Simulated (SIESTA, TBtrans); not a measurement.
# Transport through point contact of two Ag(111) tips, apexes (Ag and Ag) 2.93 Å apart as built, 3 x 3 cell (relaxed at zero bias, lead layers held), part 2 of 3

The experiment to be met: in break junctions of the monovalent metals, Ag among them, the last plateau before tunnelling lies close to 1 G0 and is taken as a one-atom contact (Quantum properties of atomic-sized conductors (review, 2002), arXiv cond-mat/0208239). A study of how the conductance of point contact of two Ag(111) tips, apexes (Ag and Ag) 2.93 Å apart as built, 3 x 3 cell (relaxed at zero bias, lead layers held) changes with the level of theory. The current runs along the third cell vector; the first and last atoms are layers of the leads.

SIESTA 5.4.2 and TBtrans 5.4.2; PBE, numerical atomic orbitals (SZP), PseudoDojo norm-conserving files converted to PSML; other levels are named step by step (the session's first sound run).

So far. Step 2 (Relaxing the channel): The path lists 10 of the run's 13 geometries, picked evenly, with step numbers rebuilt afterwards that can be off by one. From the first geometry to the last the energy changes by -0.607 eV. Step 3 (Bulk run of the lead): SIESTA lists orbital radii in bohr. The longest on the lead's atoms, 6.90 bohr, is 3.65 Å, so two such orbitals overlap up to 7.30 Å; the nearest atoms of layers two apart are 9.73 Å apart.

### Step 4. The junction at zero bias, case PBE, SZP, periodic

This step: PBE, numerical atomic orbitals (SZP), PseudoDojo norm-conserving files converted to PSML; periodic run of the junction (SIESTA 5.4.2).

System of this step: point contact of two Ag(111) tips, apexes (Ag and Ag) 2.93 Å apart as built, 3 x 3 cell as built, then relaxed. The cell holds 71 atoms: 71 Ag. Its edges and angles: a = 8.803 Å, b = 8.803 Å, c = 26.650 Å, α = 90.0°, β = 90.0°, γ = 60.0°. Regions: left electrode layer, 27 atoms (27 Ag); scattering region, 17 atoms (17 Ag); right electrode layer, 27 atoms (27 Ag). The structure's axis is c.

The junction runs as a periodic cell, and its Hamiltonian is saved for the transmission.

The input, DEV.fdf:

```
SystemLabel DEV
NumberOfAtoms 71
NumberOfSpecies 1
%block ChemicalSpeciesLabel
  1 47 Ag
%endblock ChemicalSpeciesLabel
LatticeConstant 1.0 Ang
%block LatticeVectors
  8.803479 0.000000 0.000000
  4.401740 7.624037 0.000000
  0.000000 0.000000 26.650436
%endblock LatticeVectors
AtomicCoordinatesFormat Ang
%block AtomicCoordinatesAndAtomicSpecies
  0.000000 0.000000 1.198002 1
  1.467247 2.541346 1.198002 1
  2.934493 5.082691 1.198002 1
  2.934493 0.000000 1.198002 1
  4.401740 2.541346 1.198002 1
  5.868986 5.082691 1.198002 1
  5.868986 0.000000 1.198002 1
  7.336233 2.541346 1.198002 1
  8.803479 5.082691 1.198002 1
  1.467247 0.847115 3.594005 1
  2.934493 3.388461 3.594005 1
  4.401740 5.929806 3.594005 1
  4.401740 0.847115 3.594005 1
  5.868986 3.388461 3.594005 1
  7.336233 5.929806 3.594005 1
  7.336233 0.847115 3.594005 1
  8.803479 3.388461 3.594005 1
  10.270726 5.929806 3.594005 1
  2.934493 1.694230 5.990009 1
  4.401740 4.235576 5.990009 1
  5.868986 6.776922 5.990009 1
  5.868986 1.694230 5.990009 1
  7.336233 4.235576 5.990009 1
  8.803479 6.776922 5.990009 1
  8.803479 1.694230 5.990009 1
  10.270726 4.235576 5.990009 1
  11.737973 6.776922 5.990009 1
  4.478704 2.585781 8.213540 1
  7.259247 2.585716 8.213427 1
  5.868920 4.993834 8.213426 1
  5.868923 3.388425 10.521190 1
  5.868898 3.388408 13.724060 1
  4.481887 2.587618 16.038935 1
  7.255977 2.587527 16.038992 1
  5.868865 4.990085 16.038987 1
  2.934493 1.694230 18.264423 1
  4.401740 4.235576 18.264423 1
  5.868986 6.776922 18.264423 1
  5.868986 1.694230 18.264423 1
  7.336233 4.235576 18.264423 1
  8.803479 6.776922 18.264423 1
  8.803479 1.694230 18.264423 1
  10.270726 4.235576 18.264423 1
  11.737973 6.776922 18.264423 1
  0.000000 0.000000 20.660427 1
  1.467247 2.541346 20.660427 1
  2.934493 5.082691 20.660427 1
  2.934493 0.000000 20.660427 1
  4.401740 2.541346 20.660427 1
  5.868986 5.082691 20.660427 1
  5.868986 0.000000 20.660427 1
  7.336233 2.541346 20.660427 1
  8.803479 5.082691 20.660427 1
  1.467247 0.847115 23.056430 1
  2.934493 3.388461 23.056430 1
  4.401740 5.929806 23.056430 1
  4.401740 0.847115 23.056430 1
  5.868986 3.388461 23.056430 1
  7.336233 5.929806 23.056430 1
  7.336233 0.847115 23.056430 1
  8.803479 3.388461 23.056430 1
  10.270726 5.929806 23.056430 1
  2.934493 1.694230 25.452434 1
  4.401740 4.235576 25.452434 1
  5.868986 6.776922 25.452434 1
  5.868986 1.694230 25.452434 1
  7.336233 4.235576 25.452434 1
  8.803479 6.776922 25.452434 1
  8.803479 1.694230 25.452434 1
  10.270726 4.235576 25.452434 1
  11.737973 6.776922 25.452434 1
%endblock AtomicCoordinatesAndAtomicSpecies
XC.Functional GGA
XC.Authors PBE
PAO.BasisSize SZP
PAO.EnergyShift 0.01 Ry
PAO.SplitNorm 0.15
Mesh.Cutoff 250 Ry
ElectronicTemperature 300 K
Spin non-polarized
MaxSCFIterations 200
SCF.MustConverge true
SCF.DM.Tolerance 0.0001
SCF.H.Tolerance 0.001 eV
SCF.Mixer.Method Pulay
SCF.Mixer.Weight 0.05
SCF.Mixer.History 10
WriteMullikenPop 1
%block kgrid.MonkhorstPack
  3 0 0 0.0
  0 3 0 0.0
  0 0 1 0.0
%endblock kgrid.MonkhorstPack
%block TS.Elecs
  Left
  Right
%endblock TS.Elecs
%block TS.Elec.Left
  HS ELEC.TSHS
  chemical-potential Left
  semi-inf-direction -A3
  electrode-position 1
  bulk false
  Eta 0.0001 eV
  Out-of-core true
  tbt.Out-of-core false
%endblock TS.Elec.Left
%block TS.Elec.Right
  HS ELEC.TSHS
  chemical-potential Right
  semi-inf-direction +A3
  electrode-position end -1
  bulk false
  Eta 0.0001 eV
  Out-of-core true
  tbt.Out-of-core false
%endblock TS.Elec.Right
%block TS.ChemPots
  Left
  Right
%endblock TS.ChemPots
%block TS.ChemPot.Left
  mu V/2
  contour.eq
    begin
      C-Left
      T-Left
    end
%endblock TS.ChemPot.Left
%block TS.Contour.C-Left
  part circle
  from -110.0 eV + V/2 to -10 kT + V/2
  points 40
  method g-legendre
%endblock TS.Contour.C-Left
%block TS.Contour.T-Left
  part tail
  from prev to inf
  points 10
  method g-fermi
%endblock TS.Contour.T-Left
%block TS.ChemPot.Right
  mu -V/2
  contour.eq
    begin
      C-Right
      T-Right
    end
%endblock TS.ChemPot.Right
%block TS.Contour.C-Right
  part circle
  from -110.0 eV - V/2 to -10 kT - V/2
  points 40
  method g-legendre
%endblock TS.Contour.C-Right
%block TS.Contour.T-Right
  part tail
  from prev to inf
  points 10
  method g-fermi
%endblock TS.Contour.T-Right
TS.Elecs.Neglect.Principal true
TS.Contours.Eq.Pole 2.5 eV
%block TS.Contours.nEq
  neq
%endblock TS.Contours.nEq
%block TS.Contour.nEq.neq
  part line
  from -|V|/2 - 5 kT to |V|/2 + 5 kT
  delta 0.02 eV
  method mid-rule
%endblock TS.Contour.nEq.neq
SaveElectrostaticPotential true
DM.UseSaveDM true
SolutionMethod diagon
TS.HS.Save true
```

Launch:

```
$ OMP_NUM_THREADS=1 mpirun -n 8 siesta DEV.fdf > periodic.scf0.out
```

The log of the run:

```text
[set-up: chosen lines alone; mixer, timer, moment and ruler lines and repeats of a warning are left out throughout]
                           *  WELCOME TO SIESTA  *
reinit: Reading from file DEV.fdf
reinit: System Label: DEV
Semicore shell(s) with  8 electrons included in the valence for Ag
# WARNING: This information might be incomplete!
siesta: System type = bulk
initatomlists: Number of atoms, orbitals, and projectors:     71   923  1278
redata: Spin configuration                          = none
redata: Mesh Cutoff                                 =   250.0000 Ry
redata: Max. number of SCF Iter                     =      200
Total number of electrons:  1349.000000
siesta: k-grid: Number of k-points = 5
Attempting to read DM from file... Failed...
InitMesh: MESH = 80 x 80 x 256 = 1638400
InitMesh: Mesh cutoff (required, used) =   250.000   255.019 Ry
[...]
iscf     Eharris(eV)        E_KS(eV)     FreeEng(eV)     dDmax    Ef(eV) dHmax(eV)
   scf:    1  -298703.414084  -299165.574513  -299165.660117  0.669963 -0.618848 33.151093
   scf:    2  -299023.337479  -299218.096444  -299218.154902  0.138282 -1.059895 27.636937
   scf:    3  -299299.575834  -299290.728261  -299290.792027  0.081186 -1.111073 10.846002
   scf:    4  -299391.113836  -299345.178822  -299345.221100  0.076026 -1.680222  8.764442
   scf:    5  -299378.335601  -299362.911815  -299362.950830  0.037132 -1.953985  6.386135
   scf:    6  -299395.079449  -299382.870914  -299382.902903  0.082967 -2.566638  1.699221
   scf:    7  -299384.327990  -299383.799486  -299383.830857  0.018930 -2.592408  0.857415
   scf:    8  -299383.017175  -299383.712883  -299383.752848  0.015436 -2.478571  1.610484
   scf:    9  -299384.212783  -299384.158728  -299384.194148  0.025948 -2.565408  0.469217
   scf:   10  -299383.975421  -299384.120891  -299384.155398  0.004126 -2.588871  0.767055
   scf:   11  -299384.243178  -299384.192625  -299384.229281  0.004081 -2.558471  0.474057
   scf:   12  -299384.171144  -299384.210655  -299384.249129  0.004552 -2.544605  0.263569
   scf:   13  -299384.204020  -299384.215851  -299384.253247  0.002960 -2.557463  0.148753
   scf:   14  -299384.220150  -299384.219582  -299384.257770  0.001082 -2.551348  0.031340
   scf:   15  -299384.217895  -299384.219175  -299384.257123  0.000404 -2.555429  0.075431
   scf:   16  -299384.219581  -299384.219752  -299384.258057  0.000380 -2.554242  0.019067
   scf:   17  -299384.219770  -299384.219792  -299384.258073  0.000386 -2.555100  0.011716
   scf:   18  -299384.219645  -299384.219728  -299384.258131  0.000194 -2.555887  0.002916
   scf:   19  -299384.219702  -299384.219715  -299384.258134  0.000057 -2.556123  0.002704
   scf:   20  -299384.219703  -299384.219709  -299384.258135  0.000017 -2.556293  0.002275
   scf:   21  -299384.219686  -299384.219698  -299384.258137  0.000027 -2.556563  0.000879
SCF Convergence by DM+H criterion
max |DM_out - DM_in|         :     0.0000274459
max |H_out - H_in|      (eV) :     0.0008787982
SCF cycle converged after 21 iterations
[...]
siesta: E_KS(eV) =          -299384.2197
[...]
Max    0.360740    constrained
[...]
siesta: Final energy (eV):
siesta:  Band Struct. =  -43460.916935
siesta:       Kinetic =  102060.371173
siesta:       Hartree =  487800.596944
siesta:         Edftu =       0.000000
siesta:       Eso     =       0.000000
siesta:    Ext. field =       0.000000
siesta:         Exch. =  -42242.576398
siesta:         Corr. =   -2436.618339
siesta:     Bulk bias =       0.000000
siesta:   Exch.-corr. =  -44679.194737
siesta:  Ion-electron =-1083749.710694
siesta:       Ion-ion =  239183.717615
siesta:       Ekinion =       0.000000
siesta: D3 dispersion =       0.000000
siesta:         Total = -299384.219698
siesta:         Fermi =      -2.556563
[...]
WARNING: BASIS_ENTHALPY and BASIS_HARRIS_ENTHALPY files are deprecated. They will be removed in future releases.
[...]
dhscf: Vacuum level (max, mean) =    1.239956    1.017651 eV
[...]
Job completed
Job completed
```

Wall time 1.7 min (8 MPI ranks of Arm Neoverse V1, shared host); peak memory 1.9 GiB.

Numbers from this step:

```
free energy  : -299384.2581 eV
Fermi energy : -2.557 eV
orbitals     : 923
```

This run is periodic; the leads' self-energies come in only at the next step. The largest force on an atom between the electrode layers is 0.47 eV/Å; atoms there that the relaxation held count too.

### Step 5. Transmission at zero bias, case PBE, SZP, periodic

This step: PBE, numerical atomic orbitals (SZP), PseudoDojo norm-conserving files converted to PSML; Hamiltonian of the periodic cell between leads' self-energies (TBtrans 5.4.2).

T(E) comes from the Green function of the saved Hamiltonian with both leads attached, energy by energy.

The input, TBT.fdf:

```
TS.Voltage 0 eV
TBT.HS DEV.TSHS
%block TBT.k
  4 0 0 0.0
  0 4 0 0.0
  0 0 1 0.0
%endblock TBT.k
%block TBT.Contour.line
  from -0.62 eV to 0.62 eV
  delta 0.04 eV
  method mid-rule
%endblock TBT.Contour.line
TBT.T.Bulk true
TBT.DOS.Gf true
TBT.T.Eig 5
TBT.Elecs.Eta 0.0001 eV
%include DEV.fdf
```

Launch:

```
$ OMP_NUM_THREADS=1 mpirun -n 8 tbtrans TBT.fdf > periodic.tbt0.out
```

The log of the run:

```text
[set-up: chosen lines alone; mixer, timer, moment and ruler lines and repeats of a warning are left out throughout]
                           *  WELCOME TO TBtrans  *
reinit: Reading from file TBT.fdf
reinit: System Label: DEV
tbt: Number of transport k-points = 10
tbt: Electronic temperature (reference)             =  300.0000 K
tbt: No applied bias
tbt:           >> Electrodes <<
tbt: >> Left
tbt:   Chemical shift                               =    0.000000 eV
tbt:   Electronic temperature                       =  300.000000 K
tbt:   Electrode self-energy imaginary Eta          =  0.1000E-03 eV
tbt: >> Right
tbt:   Chemical shift                               =    0.000000 eV
tbt:   Electronic temperature                       =  300.000000 K
tbt:   Electrode self-energy imaginary Eta          =  0.1000E-03 eV
ts:              >> TBtrans contour <<
 Left principal cell is perfect!
 Right principal cell is perfect!
Region (17): [A]-device
  [ 28 -- 44 ]
  [ 1 -- 27 ]
  [ 28 -- 31 ]
  [ 45 -- 71 ]
  [ 32 -- 44 ]
Region (2): [TRI] device region
tbt: [memory] sum of electrode and sparse: 30.680 MB
tbt: Estimated file size of DEV.TBT.nc: 1.111 MB
[...]
Currents (ensure entire Fermi function window):
Left -> Right, V [V] / I [A]:  0.00000     V /  0.00000     A
Left -> Right, V [V] / P [W]:  0.00000     V /  0.00000     W
```

It took 3.4 min on 8 MPI ranks; peak memory 0.81 GiB.

Numbers from this step:

```
transmission at the Fermi level : 0.8598
open channels of the lead       : 7.685
conductance                     : 0.8615 G₀
```

One spin. Table of transmission by energy, zero at the Fermi level:

| energy (eV) | transmission |
| --- | --- |
| -0.600 | 0.603 |
| -0.560 | 0.628 |
| -0.480 | 0.680 |
| -0.440 | 0.706 |
| -0.360 | 0.755 |
| -0.320 | 0.763 |
| -0.240 | 0.763 |
| -0.200 | 0.779 |
| -0.160 | 0.797 |
| -0.080 | 0.872 |
| -0.040 | 0.850 |
| 0.000 | 0.860 |
| 0.040 | 0.871 |
| 0.080 | 0.878 |
| 0.160 | 0.839 |
| 0.200 | 0.792 |
| 0.240 | 0.895 |
| 0.320 | 0.692 |
| 0.360 | 0.668 |
| 0.440 | 0.661 |
| 0.480 | 0.665 |
| 0.560 | 0.680 |
| 0.600 | 0.689 |

At the mean Fermi level; k in fractions of b1, b2. Transmission by k:

| k1 | k2 | weight | t |
| --- | --- | --- | --- |
| -0.25 | -5.91e-18 | 0.125 | 0.9919 |
| 0 | 0 | 0.0625 | 0.07871 |
| 0.5 | 1.18e-17 | 0.0625 | 0.8652 |
| -0.25 | 0.25 | 0.125 | 0.8552 |
| 0 | 0.25 | 0.125 | 0.9919 |
| 0.25 | 0.25 | 0.125 | 0.9919 |
| 0.5 | 0.25 | 0.125 | 0.8552 |
| -0.25 | 0.5 | 0.125 | 0.8552 |
| 0 | 0.5 | 0.0625 | 0.8652 |
| 0.5 | 0.5 | 0.0625 | 0.8652 |

One spin. The open channels of the lead by energy, zero at the Fermi level:

energy (eV), open channels of the lead and a bar from the least value:
```
   -0.600       6.81 
   -0.560       6.81 
   -0.520       6.81 
   -0.480       7.56 ##########################
   -0.440       7.56 ##########################
   -0.400       7.56 ##########################
   -0.360       7.56 ##########################
   -0.320       7.68 ##############################
   -0.280       7.68 ##############################
   -0.240       7.69 ##############################
   -0.200       7.69 ##############################
   -0.160       7.69 ##############################
   -0.120       7.69 ##############################
   -0.080       7.69 ##############################
   -0.040       7.69 ##############################
    0.000       7.69 ##############################
    0.040       7.69 ##############################
    0.080       7.69 ##############################
    0.120       7.69 ##############################
    0.160       7.69 ##############################
    0.200       7.31 #################
    0.240       7.31 #################
    0.280       7.31 #################
    0.320       7.31 #################
    0.360       7.31 #################
    0.400       7.31 #################
    0.440       7.31 #################
    0.480       7.31 #################
    0.520       7.31 #################
    0.560       7.31 #################
    0.600       7.31 #################
```

The eigenchannel transmission by energy, zero at the Fermi level:

| energy (eV) | channel 1 | channel 2 | channel 3 |
| --- | --- | --- | --- |
| -0.600 | 0.602 | 5.1e-4 | 3.6e-4 |
| -0.560 | 0.627 | 5.6e-4 | 4.0e-4 |
| -0.520 | 0.652 | 6.2e-4 | 4.4e-4 |
| -0.480 | 0.679 | 6.8e-4 | 4.8e-4 |
| -0.440 | 0.705 | 7.5e-4 | 5.3e-4 |
| -0.400 | 0.730 | 8.2e-4 | 5.9e-4 |
| -0.360 | 0.754 | 9.0e-4 | 6.5e-4 |
| -0.320 | 0.761 | 9.9e-4 | 7.1e-4 |
| -0.280 | 0.751 | 0.00109 | 7.9e-4 |
| -0.240 | 0.761 | 0.00119 | 8.7e-4 |
| -0.200 | 0.777 | 0.00131 | 9.6e-4 |
| -0.160 | 0.795 | 0.00144 | 0.00107 |
| -0.120 | 0.821 | 0.00158 | 0.00118 |
| -0.080 | 0.869 | 0.00174 | 0.00130 |
| -0.040 | 0.847 | 0.00191 | 0.00144 |
| 0.000 | 0.856 | 0.00210 | 0.00159 |
| 0.040 | 0.867 | 0.00231 | 0.00176 |
| 0.080 | 0.874 | 0.00254 | 0.00195 |
| 0.120 | 0.873 | 0.00279 | 0.00216 |
| 0.160 | 0.834 | 0.00307 | 0.00239 |
| 0.200 | 0.787 | 0.00296 | 0.00233 |
| 0.240 | 0.889 | 0.00324 | 0.00207 |
| 0.280 | 0.757 | 0.00354 | 0.00210 |
| 0.320 | 0.686 | 0.00386 | 0.00227 |
| 0.360 | 0.661 | 0.00421 | 0.00250 |
| 0.400 | 0.653 | 0.00459 | 0.00277 |
| 0.440 | 0.653 | 0.00501 | 0.00306 |
| 0.480 | 0.656 | 0.00548 | 0.00337 |
| 0.520 | 0.662 | 0.00599 | 0.00371 |
| 0.560 | 0.669 | 0.00656 | 0.00407 |
| 0.600 | 0.678 | 0.00720 | 0.00445 |

The conductance is 0.862 G0. At the Fermi level one eigenchannel carries it, with T = 0.86 (means over the transverse mesh). By hand: With G0 = 2e²/h = 77.48 µS, G = 0.862 × 77.48 µS = 66.8 µS, a resistance of 15.0 kΩ a cell.

### Step 6. Self-consistent junction, 0 V, case basis SZ

This step: PBE, numerical atomic orbitals (SZ), PseudoDojo norm-conserving files converted to PSML; periodic run of the junction (SIESTA 5.4.2).

Changed here: basis SZ. A smaller basis is cheaper as a rule and a larger one more complete; the conductance shows what that is worth. The electrode was run again at this level first.

Edit DEV.fdf of step 4 so:

```diff
@@ -88,3 +88,3 @@
 XC.Authors PBE
-PAO.BasisSize SZP
+PAO.BasisSize SZ
 PAO.EnergyShift 0.01 Ry
```

Launch:

```
$ OMP_NUM_THREADS=1 mpirun -n 8 siesta DEV.fdf > sz.scf0.out
```

The log of the run:

```text
[...]
initatomlists: Number of atoms, orbitals, and projectors:     71   710  1278
siesta: k-grid: Number of k-points = 5
Attempting to read DM from file... Failed...
InitMesh: MESH = 80 x 80 x 256 = 1638400
[...]
iscf     Eharris(eV)        E_KS(eV)     FreeEng(eV)     dDmax    Ef(eV) dHmax(eV)
[...]
scf:   14  -299173.394766  -299173.394810  -299173.414353  0.000297  0.604571  0.001986
   scf:   15  -299173.394860  -299173.394839  -299173.414346  0.000267  0.604771  0.010476
   scf:   16  -299173.394782  -299173.394814  -299173.414354  0.000135  0.604718  0.000439
   scf:   17  -299173.394814  -299173.394814  -299173.414354  0.000003  0.604715  0.000345
[...]
SCF Convergence by DM+H criterion
max |DM_out - DM_in|         :     0.0000026651
max |H_out - H_in|      (eV) :     0.0003448168
SCF cycle converged after 17 iterations
siesta:         Total = -299173.394814
siesta:         Fermi =       0.604715
dhscf: Vacuum level (max, mean) =    1.570295    1.455270 eV
Job completed
```

It took 47 s on 8 MPI ranks; peak memory 1.6 GiB.

### Step 7. Transmission at zero bias, case basis SZ

This step: PBE, numerical atomic orbitals (SZ), PseudoDojo norm-conserving files converted to PSML; Hamiltonian of the periodic cell between leads' self-energies (TBtrans 5.4.2).

TBT.fdf is that of step 5.

Launch:

```
$ OMP_NUM_THREADS=1 mpirun -n 8 tbtrans TBT.fdf > sz.tbt0.out
```

The log of the run:

```text
[set-up: chosen lines alone; mixer, timer, moment and ruler lines and repeats of a warning are left out throughout]
                           *  WELCOME TO TBtrans  *
reinit: Reading from file TBT.fdf
reinit: System Label: DEV
tbt: Number of transport k-points = 10
tbt: Electronic temperature (reference)             =  300.0000 K
tbt: No applied bias
tbt:           >> Electrodes <<
tbt: >> Left
tbt:   Chemical shift                               =    0.000000 eV
tbt:   Electronic temperature                       =  300.000000 K
[...]
tbt:   Electronic temperature                       =  300.000000 K
tbt:   Electrode self-energy imaginary Eta          =  0.1000E-03 eV
ts:              >> TBtrans contour <<
 Left principal cell is perfect!
 Right principal cell is perfect!
Region (17): [A]-device
  [ 28 -- 44 ]
  [ 1 -- 27 ]
  [ 28 -- 31 ]
  [ 45 -- 71 ]
  [ 32 -- 44 ]
Region (2): [TRI] device region
tbt: [memory] sum of electrode and sparse: 15.116 MB
tbt: Estimated file size of DEV.TBT.nc: 878.609 kB
[...]
Currents (ensure entire Fermi function window):
Left -> Right, V [V] / I [A]:  0.00000     V /  0.00000     A
Left -> Right, V [V] / P [W]:  0.00000     V /  0.00000     W
```

Elapsed: 99 s, on 8 MPI ranks; peak memory 0.56 GiB.

One spin. Transmission against energy, zero at the Fermi level:

| energy (eV) | transmission |
| --- | --- |
| -0.600 | 0.731 |
| -0.560 | 0.738 |
| -0.520 | 0.743 |
| -0.480 | 0.748 |
| -0.440 | 0.752 |
| -0.400 | 0.756 |
| -0.360 | 0.759 |
| -0.320 | 0.763 |
| -0.280 | 0.766 |
| -0.240 | 0.769 |
| -0.200 | 0.771 |
| -0.160 | 0.774 |
| -0.120 | 0.776 |
| -0.080 | 0.778 |
| -0.040 | 0.780 |
| 0.000 | 0.782 |
| 0.040 | 0.784 |
| 0.080 | 0.786 |
| 0.120 | 0.787 |
| 0.160 | 0.789 |
| 0.200 | 0.791 |
| 0.240 | 0.792 |
| 0.280 | 0.794 |
| 0.320 | 0.796 |
| 0.360 | 0.797 |
| 0.400 | 0.799 |
| 0.440 | 0.801 |
| 0.480 | 0.803 |
| 0.520 | 0.804 |
| 0.560 | 0.806 |
| 0.600 | 0.809 |

The conductance is 0.782 G0, 9.2 % under that of the case PBE, SZP, periodic. At the Fermi level one eigenchannel carries it, with T = 0.78 (means over the transverse mesh).

[end of part 2 of 3]

[Logs are printed without paths, hosts, clocks, repeated set-up lines and the standing remarks that a program may print on its own settings, such as how far it seeks lower states.]

[Hosts, paths, dates, database ids (printed as entryN), source tags and the programs' standing remarks are cut or masked in the printed files.]

[The hand estimate by Mott's formula is printed only where it lies within 25 % of the full integral.]
